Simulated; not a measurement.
## What BaCeO3 (Pm-3m) distorts into

Wanted: the energy along a soft mode of BaCeO3 (Pm-3m) and the structure at the end.

Main program and level: unnamed code; DFT PBEsol+U, scalar-relativistic, plane waves, PAW.

The database entry behind the starting cell is an old determination (1934), so it need not match the best structure at ambient conditions.

## 1. Set-up

The structure is cubic, space group Pm-3m (No. 221). The conventional cell has a = 4.428 Å, b = 4.428 Å, c = 4.428 Å, α = 90.00°, β = 90.00°, γ = 90.00°. Ba has 12 O at 3.13 Å nearest. Ce has 6 O at 2.21 Å nearest. O has 2 Ce at 2.21 Å and 4 Ba at 3.13 Å nearest. Farther neighbours and most contacts between anions are not listed.

As a file:

```cif
data_structure
_symmetry_space_group_name_H-M 'Pm-3m'
_symmetry_Int_Tables_number 221
_cell_length_a 4.4277
_cell_length_b 4.4277
_cell_length_c 4.4277
_cell_angle_alpha 90.000
_cell_angle_beta 90.000
_cell_angle_gamma 90.000
_cell_volume 86.80
loop_
_atom_site_label
_atom_site_type_symbol
_atom_site_symmetry_multiplicity
_atom_site_Wyckoff_symbol
_atom_site_fract_x
_atom_site_fract_y
_atom_site_fract_z
_atom_site_occupancy
Ba1 Ba 1 a 0.00000 0.00000 0.00000 1
Ce1 Ce 1 b 0.50000 0.50000 0.50000 1
O1 O 3 c 0.50000 0.50000 0.00000 1
```

## 2. The dispersion

The cell comes from relaxations at this level that are not shown. Stability and thermal properties need the whole zone. Linear response on a 4×4×4 q mesh gives force constants as far as a supercell of that size would, and the tensors from the zone-centre run are typed in so that the long-range dipole term is interpolated apart.

The input, input.yaml:

```yaml
crystal:
  lattice:
    - [4.4276656135, 0.0, 0.0]
    - [0.0, 4.4276656135, 0.0]
    - [0.0, 0.0, 4.4276656135]
  atoms:
    - { symbol: Ba, position: [0.0, 0.0, 0.0] }
    - { symbol: Ce, position: [0.5, 0.5, 0.5] }
    - { symbol: O, position: [0.5, 0.5, 0.0] }
    - { symbol: O, position: [0.0, 0.5, 0.5] }
    - { symbol: O, position: [0.5, 0.0, 0.5] }
kpoints:
  mp_grid: { grid: [4, 4, 4] }
hamiltonian:
  xc: pbesol
  hubbard: { sites: [{ species: Ce, l: f, u_eff: 5.0 }] }
scf:
  occupations: { method: fixed }
  convergence: { dr2_threshold: 1.0e-10 }
output:
  eigenvalues: true
phonons:
  method: dfpt
  qmesh: [4, 4, 4]
  temperatures: { t_max: 1000, t_step: 50 }
  qpath:
    path:
      - [[0.0, 0.0, 0.0], [0.0, 0.5, 0.0], [0.5, 0.5, 0.0], [0.0, 0.0, 0.0], [0.5, 0.5, 0.5], [0.0, 0.5, 0.0]]
      - [[0.5, 0.5, 0.5], [0.5, 0.5, 0.0]]
    npoints: 10
  non_analytic_term:
    high_frequency_dielectric_tensor: [[5.0217, 0.0, 0.0], [0.0, 5.0217, 0.0], [0.0, 0.0, 5.0217]]
    born_effective_charges:
      - { species: Ba, tensor: [[2.7389, 0.0, 0.0], [0.0, 2.7389, 0.0], [0.0, 0.0, 2.7389]] }
      - { species: Ce, tensor: [[5.6118, 0.0, 0.0], [0.0, 5.6118, 0.0], [0.0, 0.0, 5.6118]] }
      - { species: O, tensor: [[-1.6895, 0.0, 0.0], [0.0, -1.6895, 0.0], [0.0, 0.0, -4.9716]] }
      - { species: O, tensor: [[-4.9716, 0.0, 0.0], [0.0, -1.6895, 0.0], [0.0, 0.0, -1.6895]] }
      - { species: O, tensor: [[-1.6895, 0.0, 0.0], [0.0, -4.9716, 0.0], [0.0, 0.0, -1.6895]] }
    source: "zone-centre run at this cell"
```

The run is started by

```console
dft run input.yaml --threads 8 --pin off --max-ram 14336MiB --backend cpu --events-out ev --progress --plain --runs-dir out
```

Numbers of over 12 decimals in the logs are rounded to 6 here.

What it wrote:

```text
Ba: projections on atomic orbitals take those of the free atom [Kr 4d10] 5s2 5p6 6s2, of charge +0.00 (hamiltonian.pseudopotentials.projection_atoms); the dataset's partial waves leave at most 9.7e-6 of an orbital's norm unspanned inside its sphere
Ce: projections on atomic orbitals take those of the free atom [Kr 4d10] 4f1 5s2 5p6 5d1 6s2, of charge +0.00 (hamiltonian.pseudopotentials.projection_atoms); the dataset's partial waves leave at most 1.4e-5 of an orbital's norm unspanned inside its sphere
O: projections on atomic orbitals take those of the free atom [He] 2s2 2p4, of charge +0.00 (hamiltonian.pseudopotentials.projection_atoms); the dataset's partial waves leave at most 1.9e-8 of an orbital's norm unspanned inside its sphere
Engine: dft, x86_64-unknown-linux-gnu
Pseudopotentials: kind: paw
Pseudopotential: Ba, paw, valence charge 10, recommended cutoff 420 eV (normal), Ba.paw
Pseudopotential: Ce, paw, valence charge 12, recommended cutoff 420 eV (normal), Ce.paw
Pseudopotential: O, paw, valence charge 6, recommended cutoff 420 eV (normal), O.paw
Functional definition: PBEsol
  exchange = pbesol_x
  correlation = pbesol_c
Crystal: 5 atoms, lattice volume = 86.801 Å³
Basis set: ecut = 420 eV, 1743 PW (Γ), exchange–correlation on 60×60×60 points (8 copies of the dense FFT grid, shifted against one another)
Bands: 25, of which v1, the nominal top of the filled ones, is band 20 counted from 1 (19 counted from 0)
Symmetry: 48 space group operations
k-points: 10 of 64
Non-local potential: Ba, projectors of the file, l = 0: 3, l = 1: 2, l = 2: 2, l = 3: 2
Non-local potential: Ce, projectors of the file, l = 0: 3, l = 1: 2, l = 2: 2, l = 3: 3
Non-local potential: O, projectors of the file, l = 0: 2, l = 1: 2, l = 2: 1
PAW form: soft (Blöchl's): semilocal exchange-correlation on the pseudo side does not see the compensation charge
PAW frozen core: Ba, regenerated for the run's functional, and the local potential with it (the file was generated under x = pbe(κ = 0.804, μ = 0.219515), c = pbe(β = 0.066725))
PAW frozen core: Ce, regenerated for the run's functional, and the local potential with it (the file was generated under x = pbe(κ = 0.804, μ = 0.219515), c = pbe(β = 0.066725))
PAW frozen core: O, regenerated for the run's functional, and the local potential with it (the file was generated under x = pbe(κ = 0.804, μ = 0.219515), c = pbe(β = 0.066725))
PAW one-centre angular grid: Ba, 194 points (default); XC on 64 Gauss nodes
PAW one-centre angular grid: Ce, 590 points (default); XC on 64 Gauss nodes
PAW one-centre angular grid: O, 110 points (default); XC on 64 Gauss nodes
Initial density: superposition of atomic densities (chi_scale 0.1, normalization cell, long waves of neutral atoms under a Hubbard term (reshape's long-wave potential 0.00 eV rms, cloud 2.81 Å wide))
Initial wavefunctions: pseudopotential atomic-orbital guess
Functional: x = pbesol(κ = 0.804, μ = 0.123457), c = pbesol(β = 0.046)
SCF iter   1: F=—  HF=-14039.726533 eV  |F-HF|=—  |Δ(HF+E_count)|=         —  Δρ=1.43e-1  dr2=8.71e0  ethr=3.10e-3  ⟨swp⟩=5.4  Hψ=1205  notcnv=0  defer=22
preconditioner: auto → Resta (q_TF=auto, 2.398 Å⁻¹)  ε∞=4.3  [insulator: Δε(μ)=2.940 eV  Ē_g=13.250 eV  n_scr=18 (ndim 8)  ℏωp=23.9 eV  f_vac=0.001  ε∞_Penn≈4.3]
SCF iter   2: F=—  HF=-14036.355463 eV  |F-HF|=—  |Δ(HF+E_count)|=    3.37e0  Δρ=6.28e-2  dr2=1.16e0  ethr=3.10e-3  ⟨swp⟩=7.0  Hψ=863  notcnv=0  defer=21
SCF iter   3: F=—  HF=-14036.055088 eV  |F-HF|=—  |Δ(HF+E_count)|=   3.00e-1  Δρ=1.80e-2  dr2=2.30e-1  ethr=2.90e-3  ⟨swp⟩=5.2  Hψ=739  notcnv=0  defer=23
SCF iter   4: F=—  HF=-14036.047172 eV  |F-HF|=—  |Δ(HF+E_count)|=   7.92e-3  Δρ=9.43e-3  dr2=4.83e-2  ethr=5.76e-4  ⟨swp⟩=6.1  Hψ=654  notcnv=0  defer=31
SCF iter   5: F=—  HF=-14036.053018 eV  |F-HF|=—  |Δ(HF+E_count)|=   5.85e-3  Δρ=6.86e-3  dr2=4.21e-2  ethr=1.21e-4  ⟨swp⟩=6.3  Hψ=652  notcnv=0  defer=30
SCF iter   6: F=—  HF=-14036.047081 eV  |F-HF|=—  |Δ(HF+E_count)|=   5.94e-3  Δρ=3.10e-3  dr2=1.02e-2  ethr=1.05e-4  ⟨swp⟩=5.9  Hψ=630  notcnv=0  defer=26
SCF iter   7: F=—  HF=-14036.046717 eV  |F-HF|=—  |Δ(HF+E_count)|=   3.63e-4  Δρ=2.73e-3  dr2=7.48e-3  ethr=2.54e-5  ⟨swp⟩=2.6  Hψ=280  notcnv=0  defer=26
SCF iter   8: F=—  HF=-14036.046036 eV  |F-HF|=—  |Δ(HF+E_count)|=   6.82e-4  Δρ=1.68e-3  dr2=2.71e-3  ethr=1.87e-5  ⟨swp⟩=3.7  Hψ=306  notcnv=0  defer=28
SCF iter   9: F=—  HF=-14036.045551 eV  |F-HF|=—  |Δ(HF+E_count)|=   4.85e-4  Δρ=1.49e-4  dr2=2.41e-5  ethr=6.76e-6  ⟨swp⟩=4.9  Hψ=501  notcnv=0  defer=27
SCF iter  10: F=—  HF=-14036.045552 eV  |F-HF|=—  |Δ(HF+E_count)|=   6.90e-7  Δρ=2.34e-5  dr2=6.73e-7  ethr=6.02e-8  ⟨swp⟩=2.4  Hψ=397  notcnv=0  defer=26
SCF iter  11: F=—  HF=-14036.045550 eV  |F-HF|=—  |Δ(HF+E_count)|=   1.50e-6  Δρ=5.08e-6  dr2=1.02e-8  ethr=1.68e-9  ⟨swp⟩=2.4  Hψ=424  notcnv=0  defer=17
SCF iter  12: F=—  HF=-14036.045550 eV  |F-HF|=—  |Δ(HF+E_count)|=   3.86e-9  Δρ=1.18e-6  dr2=4.01e-10  ethr=2.55e-11  ⟨swp⟩=2.3  Hψ=423  notcnv=0  defer=17
SCF iter  13: F=—  HF=-14036.045550 eV  |F-HF|=—  |Δ(HF+E_count)|=  1.35e-10  Δρ=4.27e-7  dr2=1.59e-10  ethr=1.00e-12  ⟨swp⟩=16.0  Hψ=2220  notcnv=0
SCF iter  14: F=-14036.045550 eV  HF=-14036.045550 eV  |F-HF|=3.64e-12  |Δ(HF+E_count)|=  2.91e-11  Δρ=5.82e-8  dr2=2.42e-12  ethr=1.00e-12  ⟨swp⟩=6.0  Hψ=1173  notcnv=0
SCF 1 converged in 14 iterations: F = -14036.045550 eV  dr2 = 2.42e-12
  greatest PAW one-centre occupation: 0.993 electrons in one spin orbital (limit 2), on the Ce atom at site 1 (counted from 0), in its partial waves of l = 0
NSCF: frozen V_eff on 10 k-points
NSCF: frozen V_eff on 10 k-points
DFPT response loops at q = (0, 0, 0) (fractional): preconditioner auto → none (the input reference at scf.mixing.eps_inf says where Resta's filter doesn't serve); β = 0.50; Anderson in place of MSR1; while a model of the screening serves, it and β = 1 on shorter waves in the place of filter and β
NSCF: frozen V_eff on 48 k-points
DFPT response loops at q = (0, 0, 0.25) (fractional): preconditioner auto → Resta (q_TF=auto, 2.398 Å⁻¹)  ε∞=4.6 (no band partly filled); β = 1.00, the filter's whole step (`scf.mixing.beta` (0.50) is not read by the response loops at its default; to damp them type it under 1.00, their step now; it binds the ground state too); Anderson in place of MSR1; while a model of the screening serves, it and β = 1 on shorter waves in the place of filter and β
NSCF: frozen V_eff on 36 k-points
DFPT response loops at q = (0, 0, -0.5) (fractional): mixed as the last ones told, above
NSCF: frozen V_eff on 60 k-points
DFPT response loops at q = (0, 0.25, 0.25) (fractional): mixed as the last ones told, above
NSCF: frozen V_eff on 72 k-points
DFPT response loops at q = (0, 0.25, -0.5) (fractional): mixed as the last ones told, above
NSCF: frozen V_eff on 36 k-points
DFPT response loops at q = (0, -0.5, -0.5) (fractional): mixed as the last ones told, above
NSCF: frozen V_eff on 40 k-points
DFPT response loops at q = (0.25, 0.25, 0.25) (fractional): mixed as the last ones told, above
NSCF: frozen V_eff on 60 k-points
DFPT response loops at q = (0.25, 0.25, -0.5) (fractional): mixed as the last ones told, above
NSCF: frozen V_eff on 48 k-points
DFPT response loops at q = (0.25, -0.5, -0.5) (fractional): mixed as the last ones told, above
NSCF: frozen V_eff on 20 k-points
DFPT response loops at q = (-0.5, -0.5, -0.5) (fractional): mixed as the last ones told, above
SCF converged after 14 iterations
Free energy (F): -14036.045550 eV
Harris-Foulkes:  -14036.045550 eV  (|F-HF|=3.64e-12)
Internal energy: -14036.045550 eV  (E = F + TS)
E sigma→0 (E₀):  -14036.045550 eV
Fermi energy:    9.150916 eV
--- Per-component energies (eV) ---
  E_band       = -38.022876
  E_kinetic    = 1088.247771
  E_local      = -1745.708561  (includes V_loc(G=0)·N_el)
  E_nonlocal   = 128.598581
  E_hartree    = 633.582087
  E_xc         = -620.145642
  E_vxc        = -679.637451  (∫ρ·V_xc dr)
  E_hubbard    = 1.778013  (on-site DFT+U / exact-exchange correction)
  E_vhub       = 1.609671  (the Hubbard potential's part of the band-sum identity)
  E_paw        = -10972.891353  (= ΣΔE_a)
  E_vpaw       = -98.304321  (= ΣTr[D̂ρ^β])
  E_aug_tail   = 0.007236  (compensation charges beyond the density's cutoff)
  E_ewald      = -2549.997275
  E_core_change = 0.483592  (= ΣΔE_core)
  E_smearing   = -0.000000  (= −TS)
  E_closure    = -0.000000  (closes the sum)
  Σ components = -14036.045550   (vs F -14036.045550, Δ=0.00e0)
--- Band table (eV; the first three rows and the last of 10) ---
  k-point 0: bands = [... 16 lower, 7.9391, 9.1509, 9.1509, 9.1509, 12.4743, 12.6913, 12.6913, 12.6913, ... 1 higher]
  k-point 1: bands = [... 16 lower, 7.7415, 7.8888, 9.1007, 9.1007, 12.4415, 12.5158, 12.5158, 12.5674, ... 1 higher]
  k-point 2: bands = [... 16 lower, 7.5316, 7.5316, 9.0668, 9.0668, 12.3682, 12.4235, 12.4761, 12.4761, ... 1 higher]
  k-point 9: bands = [... 16 lower, 7.1296, 8.7916, 8.7916, 8.7916, 12.0321, 12.0321, 12.0321, 12.3858, ... 1 higher]
Occupation matrices written to <dir>
--- Phonons (Γ-DFPT): 4 representative perturbations + reference (Σ response iterations 33) ---
  ASR residual: 6.925e-5 → 0.000e0 eV/Å²; symmetrization residual: 7.265e-8 eV/Å²
  ASR residual per site (eV/Å²): 1.69e-5 5.93e-5 6.92e-5 6.92e-5 6.92e-5
  Γ frequencies (cm⁻¹): -90.85 -90.85 -90.85 0.00 0.00 0.00 34.33 34.33 34.33 161.13 161.13 161.13 459.01 459.01 459.01
--- Phonons (arbitrary-q DFPT): 10 irreducible q on the 4×4×4 mesh ---
  q = [0.0000, 0.0000, 0.0000] (star 1, of the zone-centre solve; hermiticity 1.27e-8, symmetrization 1.42e-12): -90.85 -90.85 -90.85 -0.00 0.00 0.00 34.33 34.33 34.33 161.13 161.13 161.13 459.01 459.01 459.01
  q = [0.0000, 0.0000, 0.2500] (star 6, 9 solved perturbations in 168 linear systems a pass and spin channel, the states on 24 of 64 k-point pairs; hermiticity 4.53e-9, symmetrization 4.38e-13): -71.72 -71.72 25.23 25.23 78.04 79.57 91.24 91.24 123.25 156.82 156.82 270.30 458.15 458.15 653.27
  q = [0.0000, 0.0000, -0.5000] (star 3, 9 solved perturbations in 126 linear systems a pass and spin channel, the states on 18 of 64 k-point pairs; hermiticity 1.87e-9, symmetrization 5.55e-13): -44.14 -44.14 24.64 24.64 94.42 105.62 134.44 134.44 143.88 143.88 153.61 307.33 457.12 457.12 664.41
  q = [0.0000, 0.2500, 0.2500] (star 12, 9 solved perturbations in 216 linear systems a pass and spin channel, the states on 30 of 64 k-point pairs; hermiticity 9.45e-9, symmetrization 1.52e-13): -110.59 -67.07 -49.33 43.88 70.60 89.63 107.17 116.03 154.04 176.68 209.94 282.25 442.85 457.19 679.90
  q = [0.0000, 0.2500, -0.5000] (star 12, 15 solved perturbations in 288 linear systems a pass and spin channel, the states on 36 of 64 k-point pairs; hermiticity 1.15e-8, symmetrization 6.76e-14): -123.12 -52.36 -49.40 -10.36 82.65 102.13 130.40 138.35 144.15 208.82 227.31 303.31 437.50 456.08 695.96
  q = [0.0000, -0.5000, -0.5000] (star 3, 9 solved perturbations in 126 linear systems a pass and spin channel, the states on 18 of 64 k-point pairs; hermiticity 2.94e-9, symmetrization 2.44e-13): -160.17 -80.03 -80.03 40.84 109.17 124.86 124.86 144.58 144.58 255.12 255.12 299.26 426.88 454.89 718.20
  q = [0.2500, 0.2500, 0.2500] (star 8, 4 solved perturbations in 116 linear systems a pass and spin channel, the states on 20 of 64 k-point pairs; hermiticity 1.01e-8, symmetrization 4.24e-13): -114.52 -103.95 -103.95 -17.65 -17.65 53.63 163.93 171.46 171.46 217.43 217.43 282.49 440.58 440.58 701.86
  q = [0.2500, 0.2500, -0.5000] (star 12, 9 solved perturbations in 216 linear systems a pass and spin channel, the states on 30 of 64 k-point pairs; hermiticity 1.03e-8, symmetrization 6.64e-14): -133.57 -118.46 -101.73 -32.12 -27.42 46.49 164.31 182.74 214.90 228.94 231.70 293.46 432.99 438.24 717.66
  q = [0.2500, -0.5000, -0.5000] (star 6, 9 solved perturbations in 168 linear systems a pass and spin channel, the states on 24 of 64 k-point pairs; hermiticity 5.01e-9, symmetrization 2.02e-13): -166.66 -130.78 -130.78 -27.37 -27.37 26.41 179.57 213.09 213.09 257.51 257.51 282.56 423.32 433.60 734.74
  q = [-0.5000, -0.5000, -0.5000] (star 1, 4 solved perturbations in 53 linear systems a pass and spin channel, the states on 10 of 64 k-point pairs; hermiticity 1.83e-9, symmetrization 4.08e-13): -173.09 -173.09 -173.09 -31.95 -31.95 -31.95 229.75 229.75 229.75 264.86 264.86 264.86 419.67 419.67 748.79
  sum rule: each row above includes the acoustic sum rule's correction from the zone centre's row sums; it moved no ω² by more than (1.08 cm⁻¹)²
  mesh force constants: q→R imaginary residual 1.40e-18; ASR residual 6.925e-5 → 0.000e0 eV/Å²; symmetrization residual 2.487e-14 eV/Å²
  interpolated dispersion: 63 rows × 15 modes
  density of states and harmonic sums: on the 16×16×16 q-mesh, interpolated from the force constants of a 4×4×4 supercell (with the dipole–dipole term of supplied tensors)
  largest difference from the sums on the solved wave vectors: F 1.10e-1 eV, S 1.39e-4 and C_V 3.26e-5 eV/K
  zero-point energy: 0.178826 eV/cell   skipped modes (ω ≤ 0): 593, of them read as no rigid motion or as one in doubt: 590 (3.618e0 modes/cell left out, lowest -173.09 cm⁻¹)   left out of the sums: 2.41e-1 of the cell's modes: C_V's classical limit lies that fraction below 3 k_B per atom; for a crystal, a wire or a layer, F and S can be off by more, and a phonons.interpolated_qmesh denser along its periods is the remedy for the sampling
```

Elapsed: 2.4 min, on 8 threads of AMD EPYC 7R43, shared host; peak memory 2 GiB; 16 min of CPU time.

A gap read on the k-mesh alone can miss the band edges.

This step gave:

```
gap on the k-mesh                                       : 2.881 eV
volume per atom                                         : 17.36 Å³
sum-rule residual before enforcement                    : 6.92e-5 eV/Å²
lowest frequency on the path                            : -173.1 cm⁻¹
point group                                             : m-3m
highest frequency on the path or at a solved wavevector : 748.8 cm⁻¹
highest optical mode at the zone centre (no LO-TO term) : 459.0 cm⁻¹
lowest optical zone-centre mode                         : -90.85 cm⁻¹
lowest mode on the q mesh (acoustic modes at Γ apart)   : -173.1 cm⁻¹
```

Frequencies (cm⁻¹) solved at each irreducible wavevector; negative means imaginary. Frequencies by wavevector, by row:

```csv
q in reciprocal lattice units,star,mode 1,mode 2,mode 3,mode 4,mode 13,mode 14,mode 15
0 0 0,1,-90.8,-90.8,-90.8,0,459,459,459
0 0 0.25,6,-71.7,-71.7,25.2,25.2,458.1,458.1,653.3
0 0 -0.5,3,-44.1,-44.1,24.6,24.6,457.1,457.1,664.4
0 0.25 0.25,12,-110.6,-67.1,-49.3,43.9,442.9,457.2,679.9
0 0.25 -0.5,12,-123.1,-52.4,-49.4,-10.4,437.5,456.1,696
0 -0.5 -0.5,3,-160.2,-80,-80,40.8,426.9,454.9,718.2
0.25 0.25 0.25,8,-114.5,-104,-104,-17.6,440.6,440.6,701.9
0.25 0.25 -0.5,12,-133.6,-118.5,-101.7,-32.1,433,438.2,717.7
0.25 -0.5 -0.5,6,-166.7,-130.8,-130.8,-27.4,423.3,433.6,734.7
-0.5 -0.5 -0.5,1,-173.1,-173.1,-173.1,-31.9,419.7,419.7,748.8
```

Interpolated from a 4×4×4 q mesh, with the LO-TO term (at Γ the limit along the path; where Γ stands inside the path, tables give the limit on arrival). Phonon branches along the path, in cm⁻¹:

```csv
point,branch 1,branch 2,branch 3,branch 4,branch 12,branch 13,branch 14,branch 15
Γ,-91,-91,0,0,229,459,459,644
halfway,-72,-72,25,25,270,458,458,653
X,-44,-44,25,25,307,457,457,664
halfway,-123,-52,-49,-10,303,438,456,696
M,-160,-80,-80,41,299,427,455,718
halfway,-111,-67,-49,44,282,443,457,680
Γ,-91,-91,0,0,229,459,459,644
halfway,-114,-104,-104,-18,282,441,441,702
R,-173,-173,-173,-32,265,420,420,749
halfway,-134,-118,-102,-32,294,433,438,718
X,-44,-44,25,25,307,457,457,664
jump to R,-173,-173,-173,-32,265,420,420,749
halfway,-167,-131,-131,-27,283,423,434,735
M,-160,-80,-80,41,299,427,455,718
```

Symmetry leaves 10 wavevectors to solve. The lowest mode among them, the acoustic zeros apart, lies at q = (-0.5, -0.5, -0.5) and is imaginary, 173.1i cm⁻¹, so the energy falls along it.

## 3. The mode frozen in, largest atomic shift 0 Å

The mode followed lies at q = (-0.5, -0.5, -0.5) with frequency 173.1i cm⁻¹ and is 3-fold degenerate, the softest among the wavevectors solved. At small amplitude the distorted cell has space group no. 74 by a symmetry search on the positions. The undistorted cell that holds it gives the zero of energy on the same k mesh.

System of this step: BaCeO3. It takes space group Pm-3m (No. 221, cubic). The conventional cell has a = 4.428 Å, b = 4.428 Å, c = 4.428 Å, α = 90.00°, β = 90.00°, γ = 90.00°. Nearest to Ba lie 12 O at 3.13 Å. Nearest to Ce lie 6 O at 2.21 Å. Nearest to O lie 2 Ce at 2.21 Å and 4 Ba at 3.13 Å. Farther neighbours and most contacts between anions are not listed.

The input, input.yaml:

```yaml
crystal:
  lattice:
    - [4.4276656135, 4.4276656135, 0.0]
    - [4.4276656135, 0.0, 4.4276656135]
    - [4.4276656135, 0.0, -4.4276656135]
  atoms:
    - { symbol: Ba, position: [0.0, 0.0, 0.0] }
    - { symbol: Ba, position: [0.0, 0.5, 0.5] }
    - { symbol: Ce, position: [0.5, 0.25, 0.75] }
    - { symbol: Ce, position: [0.5, 0.75, 0.25] }
    - { symbol: O, position: [0.5, 0.0, 0.0] }
    - { symbol: O, position: [0.5, 0.5, 0.5] }
    - { symbol: O, position: [0.5, 0.0, 0.5] }
    - { symbol: O, position: [0.5, 0.5, 0.0] }
    - { symbol: O, position: [0.0, 0.5, 0.0] }
    - { symbol: O, position: [0.0, 0.0, 0.5] }
kpoints:
  mp_grid: { grid: [4, 4, 4] }
hamiltonian:
  xc: pbesol
  hubbard: { sites: [{ species: Ce, l: f, u_eff: 5.0 }] }
scf:
  occupations: { method: gaussian, width: 0.02 }
output:
  forces: true
  stress: true
  eigenvalues: true
```

What it wrote:

```text
[...]
band count auto-derived: 59, from the close of a first SCF at 50 (N_el = 80.0; filled up to band 40; 50 by the electrons, moments and atoms)
[...]
Crystal: 10 atoms, lattice volume = 173.602 Å³
Basis set: ecut = 420 eV, 3383 PW (Γ), exchange–correlation on 90×90×90 points (8 copies of the dense FFT grid, shifted against one another)
[...]
k-point 0: bands = [... 36 lower, 8.7921, 9.1499, 9.1499, 9.1499, 12.0240, 12.0240, 12.0240, 12.3757, ... 15 higher]
  k-point 1: bands = [... 36 lower, 8.6329, 8.6717, 8.6717, 8.8486, 12.1506, 12.1506, 12.1613, 12.4008, ... 15 higher]
  k-point 2: bands = [... 36 lower, 8.2011, 8.2011, 8.2828, 8.2828, 12.3700, 12.3700, 12.3700, 12.3700, ... 15 higher]
  k-point 7: bands = [... 36 lower, 8.4185, 8.4185, 9.0543, 9.0543, 12.2781, 12.2781, 12.3402, 12.3402, ... 15 higher]
Occupation matrices written to <dir>
[key lines of the parts left out:]
SCF converged after 14 iterations (11 of them on 50 bands)
Free energy (F): -28072.083978 eV
Fermi energy:    10.586981 eV
P = ⅓ Tr σ = 0.0169 GPa (0.169 kbar)
```

Elapsed: 2.9 s, on 8 threads; peak memory 0.8 GiB; 16 s of CPU time.

This step gave:

| Item | Value |
| --- | --- |
| pressure | 0.01686 GPa |
| gap on the k-mesh | 2.874 eV |
| energy from the undistorted cell | 0 meV/atom |

At this level the gap is 2.87 eV on the k-mesh of the self-consistent run, which can miss the band edges.

(Part 1 of 3 ends here.)

[Logs are printed without paths, hosts, clocks, repeated set-up lines and the standing remarks that a program may print on its own settings, such as how far it seeks lower states.]

[Hosts, paths, dates, database ids (printed as entryN), source tags and the programs' standing remarks are cut or masked in the printed files.]
